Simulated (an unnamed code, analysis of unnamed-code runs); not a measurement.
# P_S under the (100) surface of RuS2: energy against depth

Question: does neutral P_S prefer the (100) surface of RuS2 or the inside, and by how much? The same defect is put at one site in each of several layers from the top towards the middle of one slab. Model: a cell of 96 host atoms with 1 S taken out and 1 P put in.

Method: plane-wave PAW DFT, PBEsol and LDA; a slab with vacuum, neutral defects, in the unnamed code.

This is a report of a sequence of runs, with most program output left out.

## Step 1: Starting point

The cell holds 96 atoms: 32 Ru, 63 S and 1 P. Its edges and angles: a = 11.261 Å, b = 11.261 Å, c = 23.000 Å, α = 90.0°, β = 90.0°, γ = 90.0°. It derives from RuS2 (space group Pa-3), repeated 2×2×1. Vacuum lies along c. Nearest the centre at fractional (0.691, 0.558, 0.707): P94 at 0.00 Å, S67 at 2.20 Å, Ru77 at 2.28 Å, Ru8 at 2.32 Å, S92 at 3.12 Å, S90 at 3.18 Å, S66 at 3.18 Å, S72 at 3.36 Å.

The cell's shortest repeat is 11.3 Å.

## Step 2: The clean slab

The slab is cut stoichiometric, symmetric and without a dipole, at the in-plane lattice of the database's bulk structure, and all its atoms relax. Miller indices refer to pymatgen's conventional standard cell, whose axes can be ordered otherwise than in the space-group symbol.

Input file slab/input.yaml:

```yaml
crystal:
  lattice:
    - [5.63061, 0.0, 0.0]
    - [0.0, 5.63061, 0.0]
    - [0.0, 0.0, 23.0]
  atoms:
    - { symbol: Ru, position: [0.5, 0.5, 0.4387977] }
    - { symbol: Ru, position: [0.5, 1.0, 0.3163932] }
    - { symbol: Ru, position: [1.0, 0.5, 0.3163932] }
    - { symbol: Ru, position: [1.0, 1.0, 0.4387977] }
    - { symbol: Ru, position: [0.5, 0.5, 0.6836068] }
    - { symbol: Ru, position: [0.5, 1.0, 0.5612023] }
    - { symbol: Ru, position: [1.0, 0.5, 0.5612023] }
    - { symbol: Ru, position: [1.0, 1.0, 0.6836068] }
    - { symbol: S, position: [0.8882042, 0.1117958, 0.2890245] }
    - { symbol: S, position: [0.1117958, 0.6117958, 0.4661664] }
    - { symbol: S, position: [0.6117958, 0.8882042, 0.4114291] }
    - { symbol: S, position: [0.3882042, 0.3882042, 0.3437618] }
    - { symbol: S, position: [0.6117958, 0.6117958, 0.2890245] }
    - { symbol: S, position: [0.3882042, 0.1117958, 0.4661664] }
    - { symbol: S, position: [0.8882042, 0.3882042, 0.4114291] }
    - { symbol: S, position: [0.1117958, 0.8882042, 0.3437618] }
    - { symbol: S, position: [0.8882042, 0.1117958, 0.5338336] }
    - { symbol: S, position: [0.1117958, 0.6117958, 0.7109755] }
    - { symbol: S, position: [0.6117958, 0.8882042, 0.6562382] }
    - { symbol: S, position: [0.3882042, 0.3882042, 0.5885709] }
    - { symbol: S, position: [0.6117958, 0.6117958, 0.5338336] }
    - { symbol: S, position: [0.3882042, 0.1117958, 0.7109755] }
    - { symbol: S, position: [0.8882042, 0.3882042, 0.6562382] }
    - { symbol: S, position: [0.1117958, 0.8882042, 0.5885709] }
basis:
  ecutwfc: 420
  xc_grid: 2
hamiltonian:
  xc: pbesol
  pseudopotentials: { kind: paw, paw: { folder: soft_1 }, xc_functional: pbe }
kpoints:
  mp_grid: { grid: [4, 4, 1] }
scf:
  occupations: { method: fermi_dirac, width: 0.01 }
  max_iter: 80
relax:
  f_tol: 0.01
  max_steps: 100
  random_displacement: { amplitude: 0.03, seed: 4132 }
output:
  forces: true
  eigenvalues: true
```

The run is started by

```sh
$ dft run input.yaml --threads 32 --pin off --max-ram 84787MiB --backend cuda --events-out ev --progress --plain --runs-dir out --max-vram 78GiB
```

Wall time 6.5 s (1 × NVIDIA GB200 with 32 threads of Arm Neoverse V2, shared host); peak memory 1.2 GiB; 26 s of CPU time.

Relaxation path:

| step | energy less that of the first step (eV) | largest force component (eV/Å) |
| --- | --- | --- |
| 1 | 0.0000 | 2.2785 |
| 2 | -0.7883 | 0.9183 |
| 3 | -1.0300 | 0.1663 |
| 4 | -1.0412 | 0.0190 |
| 5 | -1.0414 | 0.0024 |

The atoms that moved most (Å, from the sites as typed, ahead of the random displacement, the mean shift of all atoms taken out):

| atom | dx | dy | dz | length |
| --- | --- | --- | --- | --- |
| Ru8 | 0.048 | -0.066 | -0.153 | 0.174 |
| Ru5 | -0.048 | -0.066 | -0.153 | 0.174 |
| Ru3 | -0.048 | -0.066 | 0.153 | 0.174 |
| Ru2 | 0.048 | -0.066 | 0.153 | 0.174 |
| S18 | 0.039 | 0.029 | -0.105 | 0.116 |
| S9 | -0.039 | 0.029 | 0.105 | 0.116 |
| S22 | -0.039 | 0.029 | -0.105 | 0.116 |
| S13 | 0.039 | 0.029 | 0.105 | 0.116 |

The relaxed structure:

```xyz
24
Lattice="5.6306 0.0000 0.0000 0.0000 5.6306 0.0000 0.0000 0.0000 23.0000" Properties=species:S:1:pos:R:3
Ru    2.8158    2.8366   10.1101
Ru    2.8682    5.5615    7.4340
Ru    5.5869    2.7462    7.4340
Ru    5.6393    5.6519   10.1100
Ru    2.7716    2.7461   15.5732
Ru    2.8240    5.6519   12.8971
Ru    5.6311    2.8366   12.8971
Ru    5.6835    5.5614   15.5732
S     4.9669    0.6560    6.7560
S     0.6525    3.4859   10.7567
S     3.4664    5.0070    9.4771
S     2.1763    2.1432    7.9258
S     3.4881    3.4713    6.7560
S     2.1720    0.6706   10.7567
S     4.9887    2.1917    9.4771
S     0.6482    4.9585    7.9258
S     4.9873    0.6705   12.2505
S     0.6729    3.4712   16.2511
S     3.4635    4.9583   15.0813
S     2.1734    2.1917   13.5300
S     3.4678    3.4858   12.2505
S     2.1517    0.6559   16.2511
S     4.9916    2.1430   15.0813
S     0.6511    5.0070   13.5300
```

With the common shift taken out, atoms move by up to 0.17 Å from the bulk-cut sites, and by up to 0.15 Å along the normal.

On a dense mesh the slab's energy differs by under 1 meV an atom, so the sampling is kept; the layers are compared at one sampling, where most of this error should cancel, which was not tested.

## Step 3: Does the supercell reconstruct?

The clean supercell is relaxed from displaced atoms, since a reconstruction that only the larger cell allows would otherwise be counted to the defect.

Input file pristine.relax/input.yaml:

```yaml
crystal:
  lattice:
    - [11.26122, 0.0, 0.0]
    - [0.0, 11.26122, 0.0]
    - [0.0, 0.0, 23.0]
  atoms:
    - { symbol: Ru, position: [0.25004425, 0.25189346, 0.43956741] }
    - { symbol: Ru, position: [0.25469943, 0.49386273, 0.3232153] }
    - { symbol: Ru, position: [0.49611441, 0.24386201, 0.32321524] }
    - { symbol: Ru, position: [0.50076923, 0.50189199, 0.43956589] }
[... 86 atom lines left out ...]
    - { symbol: S, position: [0.8075574, 0.94030169, 0.65570926] }
    - { symbol: S, position: [0.69299699, 0.69462358, 0.58826035] }
    - { symbol: S, position: [0.80793942, 0.80954375, 0.53262831] }
    - { symbol: S, position: [0.6910685, 0.55824162, 0.70657085] }
    - { symbol: S, position: [0.94325355, 0.69030146, 0.65571021] }
    - { symbol: S, position: [0.55781768, 0.94462018, 0.58826286] }
basis:
  ecutwfc: 420
  xc_grid: 2
hamiltonian:
  xc: pbesol
  pseudopotentials: { kind: paw, paw: { folder: soft_1 }, xc_functional: pbe }
kpoints:
  mp_grid: { grid: [2, 2, 1] }
scf:
  occupations: { method: fermi_dirac, width: 0.01 }
  max_iter: 100
output:
  forces: true
relax:
  f_tol: 0.015
  max_steps: 80
  random_displacement: { amplitude: 0.05, seed: 4141 }
```

Run time: 8.3 s. Hardware: 1 × NVIDIA GB200 with 32 threads; peak memory 1.7 GiB; 31 s of CPU time.

Atoms end at most 0.00 Å from the small cell's positions, so the small cell's structure is at least a local minimum.

## Step 4: The defect, layer by layer

Each layer's defect is relaxed from random displacements. Layer 1 is shown in full.

Input file layer1_M1.relax/input.yaml:

```yaml
crystal:
  lattice:
    - [11.26122, 0.0, 0.0]
    - [0.0, 11.26122, 0.0]
    - [0.0, 0.0, 23.0]
  atoms:
    - { symbol: Ru, position: [0.25003656, 0.25189544, 0.43956404] }
    - { symbol: Ru, position: [0.25471662, 0.49384232, 0.32321238] }
[... 2 atom lines left out ...]
    - { symbol: Ru, position: [0.24614098, 0.24387968, 0.67708027] }
    - { symbol: Ru, position: [0.25077299, 0.50191068, 0.56074686] }
    - { symbol: Ru, position: [0.50005001, 0.25190114, 0.56074721] }
    - { symbol: Ru, position: [0.5047379, 0.49386157, 0.67709393] }
[... 9 atom lines left out ...]
    - { symbol: S, position: [0.05974708, 0.30825142, 0.70658983] }
    - { symbol: S, position: [0.30757792, 0.44034423, 0.65570196] }
[... 1 atom line left out ...]
    - { symbol: S, position: [0.30794573, 0.30956543, 0.53262641] }
[... 1 atom line left out ...]
    - { symbol: S, position: [0.44327537, 0.19033774, 0.65570195] }
    - { symbol: S, position: [0.05781468, 0.44462131, 0.58826656] }
[... 4 atom lines left out ...]
    - { symbol: Ru, position: [0.24612494, 0.74385825, 0.67710543] }
[... 1 atom line left out ...]
    - { symbol: Ru, position: [0.50005015, 0.75190665, 0.56074664] }
    - { symbol: Ru, position: [0.50472661, 0.99384493, 0.67709786] }
[... 8 atom lines left out ...]
    - { symbol: S, position: [0.44285769, 0.55957039, 0.53262295] }
    - { symbol: S, position: [0.05974352, 0.80825698, 0.70657434] }
    - { symbol: S, position: [0.30756758, 0.94032181, 0.65569462] }
    - { symbol: S, position: [0.19302154, 0.69464854, 0.58826215] }
    - { symbol: S, position: [0.30796045, 0.80956883, 0.53262178] }
    - { symbol: S, position: [0.19112235, 0.55824943, 0.70658713] }
    - { symbol: S, position: [0.44327613, 0.69032861, 0.65571521] }
[... 5 atom lines left out ...]
    - { symbol: Ru, position: [0.74612346, 0.24384466, 0.67710428] }
    - { symbol: Ru, position: [0.75076316, 0.50189162, 0.56074579] }
    - { symbol: Ru, position: [1.00006516, 0.25189698, 0.56075319] }
    - { symbol: Ru, position: [1.0047236, 0.4938477, 0.67709843] }
[... 1 atom line left out ...]
    - { symbol: S, position: [0.55794435, 0.30955704, 0.46768434] }
[... 7 atom lines left out ...]
    - { symbol: S, position: [0.55974701, 0.30825354, 0.70657328] }
    - { symbol: S, position: [0.80757187, 0.44031645, 0.65571529] }
    - { symbol: S, position: [0.6929854, 0.19462415, 0.58827587] }
    - { symbol: S, position: [0.80795083, 0.30954304, 0.53263324] }
    - { symbol: S, position: [0.69109144, 0.05822348, 0.70657681] }
    - { symbol: S, position: [0.94326697, 0.19034157, 0.65571726] }
    - { symbol: S, position: [0.55782005, 0.44463225, 0.58826218] }
[... 4 atom lines left out ...]
    - { symbol: Ru, position: [0.74611778, 0.74383753, 0.67708419] }
    - { symbol: Ru, position: [0.75075314, 1.00191005, 0.56074636] }
    - { symbol: Ru, position: [1.00004108, 0.7518991, 0.56074097] }
    - { symbol: Ru, position: [1.00472631, 0.99384744, 0.67709307] }
[... 1 atom line left out ...]
    - { symbol: S, position: [0.55793795, 0.80955344, 0.46769171] }
[... 3 atom lines left out ...]
    - { symbol: S, position: [0.69286351, 0.55954895, 0.46768575] }
[... 2 atom lines left out ...]
    - { symbol: S, position: [0.9428648, 0.55954523, 0.53262434] }
    - { symbol: S, position: [0.55972798, 0.80823515, 0.70658508] }
    - { symbol: S, position: [0.80757032, 0.94032265, 0.65569375] }
    - { symbol: S, position: [0.69299599, 0.69461782, 0.58825636] }
    - { symbol: S, position: [0.80795263, 0.80954564, 0.53262382] }
    - { symbol: P, position: [0.69107559, 0.55826943, 0.70656149] }
    - { symbol: S, position: [0.94326603, 0.69030659, 0.65570265] }
    - { symbol: S, position: [0.55782792, 0.94462893, 0.58826999] }
basis:
  ecutwfc: 420
  xc_grid: 2
hamiltonian:
  xc: pbesol
  pseudopotentials: { kind: paw, paw: { folder: soft_1 }, xc_functional: pbe }
kpoints:
  mp_grid: { grid: [2, 2, 1] }
magnetization:
  spin_polarized: true
  initial_magnetization: 1
  spin_locking: { lock_magnetization: hard }
scf:
  occupations: { method: fermi_dirac, width: 0.01 }
  max_iter: 80
output:
  forces: true
relax:
  f_tol: 0.03
  max_steps: 90
  random_displacement: { amplitude: 0.05, seed: 4133 }
```

Wall time 16 s (1 × NVIDIA GB200 with 32 threads); peak memory 2 GiB.

Relaxation path:

| step | energy less that of the first step (eV) | largest force component (eV/Å) |
| --- | --- | --- |
| 1 | 0.0000 | 1.6339 |
| 2 | -1.3770 | 1.0206 |
| 3 | -1.9237 | 0.1737 |
| 4 | -1.9497 | 0.0622 |
| 5 | -1.9520 | 0.0138 |

The atoms that moved most (Å, from the sites as typed, ahead of the random displacement, the mean shift of all atoms taken out):

| atom | dx | dy | dz | length |
| --- | --- | --- | --- | --- |
| P94 | -0.067 | 0.047 | -0.223 | 0.238 |
| S19 | -0.038 | -0.003 | -0.001 | 0.038 |
| S67 | 0.015 | -0.021 | 0.021 | 0.033 |
| S91 | 0.012 | 0.031 | 0.004 | 0.033 |
| Ru77 | 0.018 | 0.023 | 0.012 | 0.031 |
| Ru8 | -0.012 | -0.019 | 0.015 | 0.027 |
| S90 | 0.013 | 0.008 | 0.010 | 0.018 |
| S66 | 0.003 | -0.010 | 0.013 | 0.017 |

Neighbours of P94 at the end:

| atom | distance (Å) |
| --- | --- |
| S67 | 2.179 |
| Ru77 | 2.227 |
| Ru8 | 2.235 |
| S92 | 2.918 |
| S90 | 3.117 |
| S72 | 3.179 |
| S66 | 3.208 |
| S47 | 3.218 |

All relaxations:

| layer | depth (Å) | moment (μB) | outcome | structures computed | largest displacement from the input (Å) | time |
| --- | --- | --- | --- | --- | --- | --- |
| 1 | 0.00 | 1 | converged | 5 | 0.24 | 16 s |
| 2 | 1.17 | 1 | converged | 8 | 0.08 | 27 s |
| 3 | 2.72 | 1 | converged | 5 | 0.05 | 20 s |
| 4 | 4.00 | 1 | converged | 6 | 0.07 | 20 s |

The relaxation ends 20 meV an atom lower than the displaced start, with a largest force component of 0.014 eV/Å.

## Step 5: Energies and states

Single points on the relaxed structures give the energies, all at one sampling, and show where the defect's states lie.

Input file layer3_M1.point.pbesol/input.yaml:

```yaml
crystal:
  lattice:
    - [11.26122, 0.0, 0.0]
    - [0.0, 11.26122, 0.0]
    - [0.0, 0.0, 23.0]
  atoms:
    - { symbol: Ru, position: [0.25014068, 0.25164101, 0.4395288] }
    - { symbol: Ru, position: [0.25480836, 0.49368441, 0.32303064] }
[... 4 atom lines left out ...]
    - { symbol: Ru, position: [0.49957331, 0.25153165, 0.56041041] }
    - { symbol: Ru, position: [0.5024846, 0.49569876, 0.67855563] }
[... 32 atom lines left out ...]
    - { symbol: S, position: [0.44503521, 0.55729102, 0.53403955] }
[... 12 atom lines left out ...]
    - { symbol: Ru, position: [0.75118372, 0.50268521, 0.56046094] }
[... 11 atom lines left out ...]
    - { symbol: S, position: [0.55987831, 0.30998295, 0.7056192] }
[... 5 atom lines left out ...]
    - { symbol: P, position: [0.55839023, 0.44399465, 0.58778966] }
[... 23 atom lines left out ...]
    - { symbol: S, position: [0.55722151, 0.94411832, 0.58794837] }
basis:
  ecutwfc: 420
  xc_grid: 2
hamiltonian:
  xc: pbesol
  pseudopotentials: { kind: paw, paw: { folder: soft_1 }, xc_functional: pbe }
kpoints:
  mp_grid: { grid: [2, 2, 1] }
magnetization:
  spin_polarized: true
  initial_magnetization: 1
  spin_locking: { lock_magnetization: hard }
scf:
  occupations: { method: fermi_dirac, width: 0.01 }
  max_iter: 100
output:
  forces: true
  eigenvalues: true
  eigenstates: { localisation: true }
  populations: true
checkpoint:
  write: "../layer3_M1.point.pbesol.run"
  compress: false
  write_wavefunctions: false
  write_every: 100000
```

The job ended after 12 s (1 × NVIDIA GB200 with 32 threads; peak memory 7 GiB).

From eigenstates.tsv, first k-point; energies on the run's zero. The participation number counts the atoms that a state is spread over, of 96; bands count from 0.

| spin | band | energy (eV) | occupation | participation | largest share on | share |
| --- | --- | --- | --- | --- | --- | --- |
| down | 439 | 3.769 | 1.00 | 43.2 | Ru56 | 0.06 |
| down | 440 | 3.776 | 1.00 | 38.5 | Ru27 | 0.08 |
| down | 441 | 3.787 | 1.00 | 46.9 | Ru74 | 0.07 |
| down | 442 | 3.805 | 1.00 | 40.5 | Ru32 | 0.08 |
| down | 443 | 3.825 | 1.00 | 50.0 | Ru8 | 0.05 |
| down | 444 | 3.875 | 0.94 | 38.8 | Ru5 | 0.08 |
| down | 445 | 3.919 | 0.15 | 19.4 | Ru8 | 0.18 |
| down | 446 | 3.938 | 0.02 | 37.8 | Ru50 | 0.05 |
| down | 447 | 4.010 | 0.00 | 20.5 | Ru8 | 0.15 |
| down | 448 | 4.736 | 0.00 | 80.9 | S34 | 0.02 |
| down | 449 | 4.948 | 0.00 | 30.0 | Ru74 | 0.06 |
| up | 442 | 3.786 | 1.00 | 45.4 | Ru32 | 0.07 |
| up | 443 | 3.806 | 1.00 | 49.2 | Ru56 | 0.06 |
| up | 444 | 3.853 | 1.00 | 39.2 | Ru5 | 0.08 |
| up | 445 | 3.872 | 1.00 | 27.1 | Ru8 | 0.14 |
| up | 446 | 3.919 | 1.00 | 36.7 | Ru50 | 0.05 |
| up | 447 | 3.964 | 1.00 | 26.6 | Ru8 | 0.10 |
| up | 448 | 4.731 | 0.00 | 80.8 | S34 | 0.02 |
| up | 449 | 4.941 | 0.00 | 30.0 | Ru74 | 0.06 |
| up | 450 | 4.980 | 0.00 | 29.8 | Ru32 | 0.11 |
| up | 451 | 4.998 | 0.00 | 38.6 | Ru75 | 0.07 |
| up | 452 | 5.007 | 0.00 | 34.1 | Ru80 | 0.09 |

The largest moments in the atoms' spheres: Ru8 0.12, Ru53 0.04, S66 0.03, Ru77 0.02, Ru32 0.02, S94 0.02 μB.

Against the clean slab and S (S12 rings, Pnnm; not the stable S8 form) and P (black phosphorus):

| layer | depth (Å) | total moment (μB) | formation energy (eV) | against the deepest layer (eV) |
| --- | --- | --- | --- | --- |
| 1 | 0.00 | 1 | 0.73 | 0.04 |
| 2 | 1.17 | 1 | 0.76 | 0.06 |
| 3 | 2.72 | 1 | 0.41 | -0.29 |
| 4 | 4.00 | 1 | 0.69 | 0.00 |

## Step 6: The same structures under LDA

LDA on the same structures tests whether the order of the layers belongs to the functional.

layer3_M1.point.lda/input.yaml, as its differences from layer3_M1.point.pbesol/input.yaml of step 5:

```diff
@@ -25,3 +25,3 @@
 hamiltonian:
-  xc: pbesol
+  xc: lda
   pseudopotentials: { kind: paw, paw: { folder: soft_1 }, xc_functional: pbe }
@@ -42,3 +42,3 @@
 checkpoint:
-  write: "../layer3_M1.point.pbesol.run"
+  write: "../layer3_M1.point.lda.run"
   compress: false
```

Wall time 19 s (1 × NVIDIA GB200 with 32 threads); peak memory 7.1 GiB; 5.4 min of CPU time.

Against the clean slab and S (S12 rings, Pnnm; not the stable S8 form) and P (black phosphorus):

| layer | depth (Å) | total moment (μB) | formation energy (eV) | against the deepest layer (eV) |
| --- | --- | --- | --- | --- |
| 1 | 0.00 | 1 | 0.75 | 0.01 |
| 2 | 1.17 | 1 | 0.82 | 0.08 |
| 3 | 2.72 | 1 | 0.44 | -0.29 |
| 4 | 4.00 | 1 | 0.74 | 0.00 |

The highest layer obtained now stands +0.01 eV from the deepest, against +0.04 eV before.

## Step 7: Outcome

```
highest less deepest of the layers obtained (PBEsol) : 0.04 eV
layer of the lowest energy (PBEsol)                  : 3
highest less deepest of the layers obtained (LDA)    : 0.01 eV
layer of the lowest energy (LDA)                     : 3
```

Under PBEsol P_S is 0.04 eV higher in layer 1 than in layer 4, 4.0 Å down, so the two sites are alike within the accuracy here. At 600 K the Boltzmann factor between the best layer and the deepest is about 257 a site, entropy of vibration left out. The two deepest layers differ by 0.29 eV, so it has not levelled off: the slab is too thin, or the sites are unlike. The functionals give the same layer as lowest. The clean slab's gap at this sampling is 0.76 eV. Limits: neutral states alone; one site a layer, which need not be the same crystallographic site in every layer, at most four layers; one defect on one side of the slab, 11.3 Å from its images and with no dipole correction; the deepest layer of so thin a slab is not yet bulk, and the thickness was not varied; the in-plane lattice is the database's, not relaxed here; no adsorbates, no temperature.

[Logs are printed without paths, hosts, clocks, repeated set-up lines and the standing remarks that a program may print on its own settings, such as how far it seeks lower states.]

[Hosts, paths, dates, database ids (printed as entryN), source tags and the programs' standing remarks are cut or masked in the printed files.]

[Maps of the electrostatic potential energy from the unnamed code leave out the sawtooth potential of an applied field or a dipole correction, so their vacuum need not be flat.]
